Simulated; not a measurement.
**Cs2SnI6 (Fm-3m): the dielectric response by several routes**

Aim: the electronic dielectric constant of Cs2SnI6 (Fm-3m) by perturbation theory, a sum over states and the RPA step of G0W0.

Method: linear response on PBE, plane waves, PAW.

In doubt: the program warns that the response may not be converged on this k-mesh (step 2), which bears on dielectric and field responses.

**1. The starting structure**

The structure is cubic, space group Fm-3m (No. 225). Conventional cell: a = 11.628 Å, b = 11.628 Å, c = 11.628 Å, α = 90.00°, β = 90.00°, γ = 90.00°. Nearest to Cs lie 12 I at 4.11 Å. Nearest to Sn lie 6 I at 2.85 Å. Nearest to I lie 1 Sn at 2.85 Å and 4 Cs at 4.11 Å. Farther neighbours and most contacts between anions are not listed.

The cell and positions come from the Crystallography Open Database and are kept as given unless a step says otherwise. Spin-orbit coupling is left out unless a step names it. The default PAW set here is soft_2. Its files were made with PBE.

**2. Response to a homogeneous field**

The response to a uniform field gives ε∞, a yardstick for the screening that GW builds on its mesh.

This step: dielectric response by perturbation theory, PBE, plane waves, PAW.

Contents of input.yaml:

```yaml
crystal:
  lattice:
    - [0.0, 5.8138, 5.8138]
    - [5.8138, 0.0, 5.8138]
    - [5.8138, 5.8138, 0.0]
  atoms:
    - { symbol: Cs, position: [0.25, 0.25, 0.25] }
    - { symbol: Cs, position: [0.75, 0.75, 0.75] }
    - { symbol: Sn, position: [0.0, 0.0, 0.0] }
    - { symbol: I, position: [0.75464, 0.24536, 0.24536] }
    - { symbol: I, position: [0.24536, 0.75464, 0.24536] }
    - { symbol: I, position: [0.24536, 0.75464, 0.75464] }
    - { symbol: I, position: [0.75464, 0.24536, 0.75464] }
    - { symbol: I, position: [0.24536, 0.24536, 0.75464] }
    - { symbol: I, position: [0.75464, 0.75464, 0.24536] }
kpoints:
  mp_grid: { grid: [4, 4, 4] }
hamiltonian:
  xc: pbe
scf:
  occupations: { method: fixed }
dielectric: {}
```

The run is started by

```
dft run input.yaml --threads 3 --pin off --max-ram 64512MiB --backend cuda --events-out ev --progress --plain --runs-dir out --devices 1 --max-vram 24GiB  # rebuilt from the run's record
```

Numbers of over 12 decimals in the logs are rounded to 6 here.

Log:

```text
GPUs: using 1 of 1 available (devices: 1).
Engine: dft, x86_64-unknown-linux-gnu
Pseudopotentials: kind: paw
Pseudopotential: Cs, paw, valence charge 9, recommended cutoff 420 eV (normal), Cs.paw
Pseudopotential: Sn, paw, valence charge 14, recommended cutoff 420 eV (normal), Sn.paw
Pseudopotential: I, paw, valence charge 17, recommended cutoff 420 eV (normal), I.paw
Functional definition: PBE
  parameter kappa = 0.804
  parameter beta = 0.066725
  exchange = pbe_x(kappa = kappa, mu = beta*pi^2/3)
  correlation = pbe_c(beta = beta)
device memory: the entry about to start is reckoned to put 5.2 GiB on a device that reports 70.9 GiB free (of which the cap on the GPU budget leaves the run 24.0 GiB)
GPU FFT provider: cuFFT
GPU libraries: cuBLAS 13.8.2, cuFFT 12.4.0, cuSOLVER 12.3.4
Crystal: 9 atoms, lattice volume = 393.016 Å³
Basis set: ecut = 420 eV, 7727 PW (Γ), exchange–correlation on 120×120×120 points (8 copies of the dense FFT grid, shifted against one another)
Bands: 81, of which v1, the nominal top of the filled ones, is band 67 counted from 1 (66 counted from 0)
Symmetry: 48 space group operations
k-points: 13 of 64 (irreducible under 8 space group operations, time reversal used)
Non-local potential: Cs, projectors of the file, l = 0: 3, l = 1: 2, l = 2: 2, l = 3: 2
Non-local potential: Sn, projectors of the file, l = 0: 2, l = 1: 2, l = 2: 2, l = 3: 2
Non-local potential: I, projectors of the file, l = 0: 2, l = 1: 2, l = 2: 2, l = 3: 2
PAW form: soft (Blöchl's): semilocal exchange-correlation on the pseudo side does not see the compensation charge
PAW one-centre angular grid: Cs, 194 points (default); XC on 64 Gauss nodes
PAW one-centre angular grid: Sn, 590 points (default); XC on 64 Gauss nodes
PAW one-centre angular grid: I, 590 points (default); XC on 64 Gauss nodes
Initial density: superposition of atomic densities (neutral atoms: chi_scale 0, normalization atom), corrected by the library's trained network
Initial wavefunctions: pseudopotential atomic-orbital guess
GPU buffer pool allocated for 216000 grid points (all kernels)
GPU transforms: local potential and band sums: pruned to the plane-wave sphere, on 60×60×60
Functional: x = pbe(κ = 0.804, μ = 0.219515), c = pbe(β = 0.066725)
SCF iter   1: F=—  HF=-62451.362439 eV  |F-HF|=—  |Δ(HF+E_count)|=         —  Δρ=7.77e-4  dr2=2.67e-3  ethr=1.77e-3  ⟨swp⟩=6.0  Hψ=3598  notcnv=0  defer=139
preconditioner: auto → Resta (q_TF=auto, 2.280 Å⁻¹)  ε∞=3.0  [insulator: Δε(μ)=0.173 eV  Ē_g=10.134 eV  n_scr=64 (ndim 8)  ℏωp=14.5 eV  f_vac=0.063  ε∞_Penn≈3.0]
SCF iter   2: F=—  HF=-62451.363267 eV  |F-HF|=—  |Δ(HF+E_count)|=   8.28e-4  Δρ=4.66e-4  dr2=1.11e-3  ethr=1.99e-6  ⟨swp⟩=3.0  Hψ=2638  notcnv=0  defer=150
SCF iter   3: F=—  HF=-62451.363642 eV  |F-HF|=—  |Δ(HF+E_count)|=   3.75e-4  Δρ=2.45e-4  dr2=2.58e-4  ethr=8.32e-7  ⟨swp⟩=3.0  Hψ=1850  notcnv=0  defer=150
SCF iter   4: F=—  HF=-62451.363711 eV  |F-HF|=—  |Δ(HF+E_count)|=   6.90e-5  Δρ=7.85e-5  dr2=2.66e-5  ethr=1.93e-7  ⟨swp⟩=2.0  Hψ=1853  notcnv=0  defer=150
SCF iter   5: F=—  HF=-62451.363645 eV  |F-HF|=—  |Δ(HF+E_count)|=   6.61e-5  Δρ=3.42e-5  dr2=9.77e-6  ethr=1.99e-8  ⟨swp⟩=2.0  Hψ=1769  notcnv=0  defer=149
SCF iter   6: F=—  HF=-62451.364375 eV  |F-HF|=—  |Δ(HF+E_count)|=   7.31e-4  Δρ=6.94e-6  dr2=2.90e-7  ethr=7.29e-9  ⟨swp⟩=3.0  Hψ=1864  notcnv=0  defer=148
SCF iter   7: F=—  HF=-62451.364376 eV  |F-HF|=—  |Δ(HF+E_count)|=   4.76e-7  Δρ=3.28e-6  dr2=5.51e-8  ethr=2.16e-10  ⟨swp⟩=2.0  Hψ=1821  notcnv=0  defer=148
SCF iter   8: F=—  HF=-62451.364376 eV  |F-HF|=—  |Δ(HF+E_count)|=   7.92e-9  Δρ=1.04e-6  dr2=5.93e-9  ethr=4.11e-11  ⟨swp⟩=2.0  Hψ=1821  notcnv=0  defer=148
SCF iter   9: F=—  HF=-62451.364376 eV  |F-HF|=—  |Δ(HF+E_count)|=  6.33e-10  Δρ=5.20e-7  dr2=1.12e-9  ethr=4.42e-12  ⟨swp⟩=3.0  Hψ=2042  notcnv=0  defer=148
SCF iter  10: F=-62451.364376 eV  HF=-62451.364376 eV  |F-HF|=2.18e-11  |Δ(HF+E_count)|=  1.31e-10  Δρ=6.06e-8  dr2=8.28e-12  ethr=1.00e-12  ⟨swp⟩=16.1  Hψ=6635  notcnv=0
SCF 1 converged in 10 iterations: F = -62451.364376 eV  dr2 = 8.28e-12
  greatest PAW one-centre occupation: 0.999 electrons in one spin orbital (limit 2), on the I atom at site 6 (counted from 0), in its partial waves of l = 2
the response reads at least the filled bands of the reference SCF and the lowest empty band at each k-point, and that SCF's band table does not vouch for those bands. The notice of the band table in this run's record says why
device memory: the entry about to start is reckoned to put 1.4 GiB on a device that reports 70.7 GiB free (of which the cap on the GPU budget leaves the run 23.9 GiB)
NSCF: frozen V_eff on 1 k-points
device memory: the entry about to start is reckoned to put 1.4 GiB on a device that reports 70.7 GiB free (of which the cap on the GPU budget leaves the run 23.9 GiB)
NSCF: frozen V_eff on 1 k-points
device memory: the entry about to start is reckoned to put 1.4 GiB on a device that reports 70.7 GiB free (of which the cap on the GPU budget leaves the run 23.9 GiB)
NSCF: frozen V_eff on 1 k-points
device memory: the entry about to start is reckoned to put 0.1 GiB (of the 0.2 GiB reckoned in all, the device holds 0.1 GiB already) on a device that reports 70.7 GiB free (of which the cap on the GPU budget leaves the run 23.9 GiB)
device memory: the entry about to start is reckoned to put 4.9 GiB (of the 5.1 GiB reckoned in all, the device holds 0.1 GiB already) on a device that reports 70.7 GiB free (of which the cap on the GPU budget leaves the run 23.8 GiB)
DFPT response loops at Γ: preconditioner auto → Resta (q_TF=auto, 2.280 Å⁻¹)  ε∞=19.5 (no band partly filled); β = 1.00, the filter's whole step (`scf.mixing.beta` (0.50) is not read by the response loops at its default; to damp them type it under 1.00, their step now; it binds the ground state too); Broyden in place of MSR1
── the response to a field inside a basis, on 8×8×8 k-points: an SCF that follows is theirs, and a resumed run solves both again ──
device memory: the entry about to start is reckoned to put 1.7 GiB on a device that reports 70.6 GiB free (of which the cap on the GPU budget leaves the run 23.9 GiB)
GPU FFT provider: cuFFT
GPU libraries: cuBLAS 13.8.2, cuFFT 12.4.0, cuSOLVER 12.3.4
Bands: 68, of which v1, the nominal top of the filled ones, is band 67 counted from 1 (66 counted from 0)
k-points: 60 of 512 (irreducible under 12 space group operations)
Initial density: handed on by an earlier stage of this run
Initial wavefunctions: pseudopotential atomic-orbital guess (no wavefunctions were taken with the density)
GPU buffer pool allocated for 216000 grid points (all kernels)
GPU transforms: band sums: pruned to the plane-wave sphere, on 60×60×60
Eigensolver: Dense (60 Hₖ)
SCF iter   1: F=—  HF=-62450.597363 eV  |F-HF|=—  |Δ(HF+E_count)|=         —  Δρ=3.63e-4  dr2=3.65e-4  ethr=1.00e-1
preconditioner: auto → Resta (q_TF=auto, 2.280 Å⁻¹)  ε∞=6.9  [insulator: Δε(μ)=0.227 eV  Ē_g=5.950 eV  n_scr=64 (ndim 8)  ℏωp=14.5 eV  f_vac=0.062  ε∞_Penn≈6.9]
SCF iter   2: F=—  HF=-62450.597179 eV  |F-HF|=—  |Δ(HF+E_count)|=   1.84e-4  Δρ=1.93e-4  dr2=1.67e-4  ethr=2.73e-7
SCF iter   3: F=—  HF=-62450.597154 eV  |F-HF|=—  |Δ(HF+E_count)|=   2.53e-5  Δρ=4.78e-5  dr2=1.71e-5  ethr=1.24e-7
SCF iter   4: F=—  HF=-62450.597160 eV  |F-HF|=—  |Δ(HF+E_count)|=   6.06e-6  Δρ=1.17e-5  dr2=9.85e-7  ethr=1.28e-8
SCF iter   5: F=-62450.597162 eV  HF=-62450.597162 eV  |F-HF|=7.77e-8  |Δ(HF+E_count)|=   1.74e-6  Δρ=2.41e-6  dr2=5.89e-8  ethr=7.35e-10
SCF 1 converged in 5 iterations: F = -62450.597162 eV  dr2 = 5.89e-8
  greatest PAW one-centre occupation: 0.999 electrons in one spin orbital (limit 2), on the I atom at site 5 (counted from 0), in its partial waves of l = 2
device memory: the entry about to start is reckoned to put 0.1 GiB (of the 0.8 GiB reckoned in all, the device holds 0.7 GiB already) on a device that reports 69.7 GiB free (of which the cap on the GPU budget leaves the run 23.2 GiB)
device memory: the entry about to start is reckoned to put 9.3 GiB (of the 9.4 GiB reckoned in all, the device holds 0.1 GiB already) on a device that reports 69.9 GiB free (of which the cap on the GPU budget leaves the run 23.3 GiB)
DFPT response loops at Γ: preconditioner auto → Resta (q_TF=auto, 2.280 Å⁻¹)  ε∞=16.2 (no band partly filled); β = 1.00, the filter's whole step (`scf.mixing.beta` (0.50) is not read by the response loops at its default; to damp them type it under 1.00, their step now; it binds the ground state too); Broyden in place of MSR1
WARN: field response: inside a basis, on 8×8×8 points, no mesh in reach settles it: take ε∞, Z* and everything formed from them with what they may err, as stated (eps_inf_uncertainty, zstar_uncertainty_e), and compare with field_mesh: kpoints on a denser kpoints.mp_grid
SCF converged after 10 iterations
Free energy (F): -62451.364376 eV
Harris-Foulkes:  -62451.364376 eV  (|F-HF|=2.18e-11)
Internal energy: -62451.364376 eV  (E = F + TS)
E sigma→0 (E₀):  -62451.364376 eV
Fermi energy:    4.672513 eV
--- Per-component energies (eV) ---
  E_band       = -2582.251384
  E_kinetic    = 1606.377819
  E_local      = -15390.069523  (includes V_loc(G=0)·N_el)
  E_nonlocal   = -515.519777
  E_hartree    = 7869.868436
  E_xc         = -1498.896090
  E_vxc        = -1119.941879  (∫ρ·V_xc dr)
  E_paw        = -43171.719393  (= ΣΔE_a)
  E_vpaw       = -2902.834853  (= ΣTr[D̂ρ^β])
  E_aug_tail   = -0.000127  (compensation charges beyond the density's cutoff)
  E_ewald      = -11351.405722
  E_smearing   = -0.000000  (= −TS)
  E_closure    = 0.000000  (closes the sum)
  Σ components = -62451.364376   (vs F -62451.364376, Δ=0.00e0)
--- Band table (eV; the first three rows and the last of 13) ---
  k-point 0: bands = [... 63 lower, 4.1986, 4.6725, 4.6725, 4.6725, 4.8307, 8.7183, 8.7183, 8.7183, ... 10 higher]
  k-point 1: bands = [... 63 lower, 4.2210, 4.4867, 4.4867, 4.5322, 5.3799, 8.4857, 9.2681, 9.2681, ... 10 higher]
  k-point 2: bands = [... 63 lower, 4.2073, 4.2933, 4.3853, 4.3853, 5.8100, 8.1719, 9.8296, 9.8296, ... 10 higher]
  k-point 12: bands = [... 63 lower, 3.9235, 4.0511, 4.2837, 4.2837, 6.1584, 9.1991, 9.3962, 9.3962, ... 10 higher]
--- Dielectric response (ions clamped): 3 representative field directions + reference, inside a basis on a mesh of 512 k-points (Σ response iterations 18) ---
  ε∞ (high-frequency dielectric tensor):
        5.007020    -0.000000     0.000000
       -0.000000     5.007020     0.000000
        0.000000     0.000000     5.007020
  Born effective charges Z* (e; rows j = field, columns β = displacement):
    site 0:
         1.38343    0.00000   -0.00000
         0.00000    1.38343    0.00000
         0.00000   -0.00000    1.38343
    site 1:
         1.38343    0.00000   -0.00000
        -0.00000    1.38343    0.00000
         0.00000   -0.00000    1.38343
    site 2:
         3.67013    0.00000    0.00000
         0.00000    3.67013   -0.00000
        -0.00000    0.00000    3.67013
    site 3:
        -1.95098   -0.00000   -0.00000
        -0.00000   -0.63376    0.00000
        -0.00000    0.00000   -0.63376
    site 4:
        -0.63376    0.00000   -0.00000
        -0.00000   -1.95098   -0.00000
         0.00000    0.00000   -0.63376
    site 5:
        -1.95098   -0.00000   -0.00000
        -0.00000   -0.63376    0.00000
         0.00000   -0.00000   -0.63376
    site 6:
        -0.63376   -0.00000   -0.00000
         0.00000   -1.95098    0.00000
        -0.00000   -0.00000   -0.63376
    site 7:
        -0.63376    0.00000    0.00000
        -0.00000   -0.63376   -0.00000
         0.00000   -0.00000   -1.95098
    site 8:
        -0.63376    0.00000    0.00000
        -0.00000   -0.63376    0.00000
         0.00000    0.00000   -1.95098
  Z* charge neutrality: 6.121e-2 e pre-enforcement
  solved inside a basis spanned on kpoints, on 8×8×8 k-points, which do not settle them: ε∞ is read to err by 5.6e-2, Z* by 1.2e-1 e (field_mesh: kpoints solves on kpoints); Z* is corrected for what the basis lacks
```

Run time: 57 s. Hardware: 1 × NVIDIA H100 80GB HBM3 (shared by 3 runs) with 3 threads of AMD EPYC 7R13 (Zen 3), shared host; peak memory 6.3 GiB; 2.2 min of CPU time.

Numbers from this step:

```
stated error of ε∞ : 0.056
```

One over ε∞ averages 0.20, somewhat under the quarter of exact exchange in PBE0.

High-frequency dielectric tensor:

```
5.01 0.00 0.00
0.00 5.01 0.00
0.00 0.00 5.01
```

Born effective charge (e), principal values of the symmetric part by kind of site:

| atom | atoms with these values | low | middle | high | mean |
| --- | --- | --- | --- | --- | --- |
| Cs1 | 2 | 1.38 | 1.38 | 1.38 | 1.38 |
| Sn3 | 1 | 3.67 | 3.67 | 3.67 | 3.67 |
| I4 | 6 | -1.95 | -0.63 | -0.63 | -1.07 |

In full for Cs1:

```
1.38 0.00 0.00
0.00 1.38 0.00
0.00 0.00 1.38
```

**3. Independent-particle spectrum**

The independent-particle spectrum shows where the oscillator strength lies, before excitons and local fields.

This step: independent-particle optics on PBE, plane waves, PAW.

Changes to input.yaml since step 2:

```diff
@@ -21,2 +21,4 @@
   occupations: { method: fixed }
-dielectric: {}
+  n_extra_bands: 269
+output:
+  optics: { e_range: [0, 25], de: 0.1, sigma: 0.2 }
```

Log:

```text
[...]
GPUs: using 1 of 1 available (devices: 1).
[...]
GPU FFT provider: cuFFT
GPU libraries: cuBLAS 13.8.2, cuFFT 12.4.0, cuSOLVER 12.3.4
Crystal: 9 atoms, lattice volume = 393.016 Å³
Basis set: ecut = 420 eV, 7727 PW (Γ)
Bands: 336, of which v1, the nominal top of the filled ones, is band 67 counted from 1 (66 counted from 0)
Symmetry: 48 space group operations
[...]
k-points: 8 of 64
[...]
GPU buffer pool allocated for 216000 grid points (all kernels)
[...]
SCF iter   1: F=—  HF=-62451.363545 eV  |F-HF|=—  |Δ(HF+E_count)|=         —  Δρ=7.39e-4  dr2=2.36e-3  ethr=1.77e-3  ⟨swp⟩=5.0  Hψ=9275  notcnv=0  defer=2129
[...]
SCF iter  10: F=-62451.364363 eV  HF=-62451.364363 eV  |F-HF|=0.00e0  |Δ(HF+E_count)|=  2.18e-11  Δρ=1.16e-8  dr2=4.25e-13  ethr=1.00e-12  ⟨swp⟩=20.6  Hψ=35540  notcnv=0
SCF 1 converged in 10 iterations: F = -62451.364363 eV  dr2 = 4.25e-13
[...]
Optics k sum: 0 of 8 k-points
Optics k sum: 1 of 8 k-points
[...]
Optics k sum: 8 of 8 k-points
[...]
SCF converged after 10 iterations
Free energy (F): -62451.364363 eV
[...]
Internal energy: -62451.364363 eV  (E = F + TS)
E sigma→0 (E₀):  -62451.364363 eV
Fermi energy:    4.672512 eV
[...]
--- Band table (eV; the first three rows and the last of 8) ---
  k-point 0: bands = [... 63 lower, 4.1986, 4.6725, 4.6725, 4.6725, 4.8307, 8.7183, 8.7183, 8.7183, ... 265 higher]
  k-point 1: bands = [... 63 lower, 4.2210, 4.4867, 4.4867, 4.5322, 5.3799, 8.4857, 9.2681, 9.2681, ... 265 higher]
  k-point 2: bands = [... 63 lower, 4.2073, 4.2933, 4.3853, 4.3853, 5.8100, 8.1719, 9.8296, 9.8296, ... 265 higher]
  k-point 7: bands = [... 63 lower, 3.9235, 4.0511, 4.2837, 4.2837, 6.1584, 9.1991, 9.3962, 9.3962, ... 265 higher]
```

Elapsed: 34 s, on 1 × NVIDIA H100 80GB HBM3 (shared by 3 runs) with 3 threads; peak memory 3.1 GiB.

Numbers from this step:

| Property | Result |
| --- | --- |
| ε∞ without local fields (xx, yy, zz) | 5.836, 5.836, 5.836 |
| electrons in the f-sum (xx, yy, zz) | 127.1, 127.1, 127.1 |
| bands in the explicit sum (the static value is completed to all bands) | 336 |

The sum gives ε∞ = 5.84 without local fields.

The ε₂, xx=yy=zz has structure finer than the step of the table below, so its rows give means over 1 eV, whole bins alone (the curve runs from 0 to 25 eV). Peaks (eV: height): 1.5: 1.80, 4.2: 5.36, 6.3: 7.99, 8.5: 4.61, 13.2: 2.49.

Independent particles, no local fields, Gaussian width 0.2 eV. Table of ε₂, xx=yy=zz by photon energy; means over each step:

| photon energy (eV) | ε₂, xx=yy=zz |
| --- | --- |
| 1 | 1.33 |
| 2 | 1.10 |
| 3 | 0.294 |
| 4 | 3.47 |
| 5 | 4.68 |
| 6 | 6.71 |
| 7 | 4.78 |
| 8 | 3.73 |
| 9 | 3.68 |
| 10 | 2.12 |
| 11 | 1.33 |
| 12 | 1.41 |
| 13 | 2.21 |
| 14 | 1.69 |
| 15 | 1.16 |
| 16 | 0.803 |
| 17 | 0.499 |
| 18 | 0.354 |
| 19 | 0.334 |
| 20 | 0.277 |
| 21 | 0.245 |
| 22 | 0.213 |
| 23 | 0.161 |
| 24 | 0.115 |

(Continued in part 2 of 2.)

[Paths, hosts, dates, memory and timing lines, banners, echoed tables and standing remarks are left out of the program output.]

[Logs are printed without paths, hosts, clocks, repeated set-up lines and the standing remarks that a program may print on its own settings, such as how far it seeks lower states.]

[Runs of the session that timed out or met a known fault of the program may be left out.]

[Cells called generated may have been cut or substituted from an entry of the Crystallography Open Database or the Materials Project.]

[Hosts, paths, dates, database ids (printed as entryN), source tags and the programs' standing remarks are cut or masked in the printed files.]
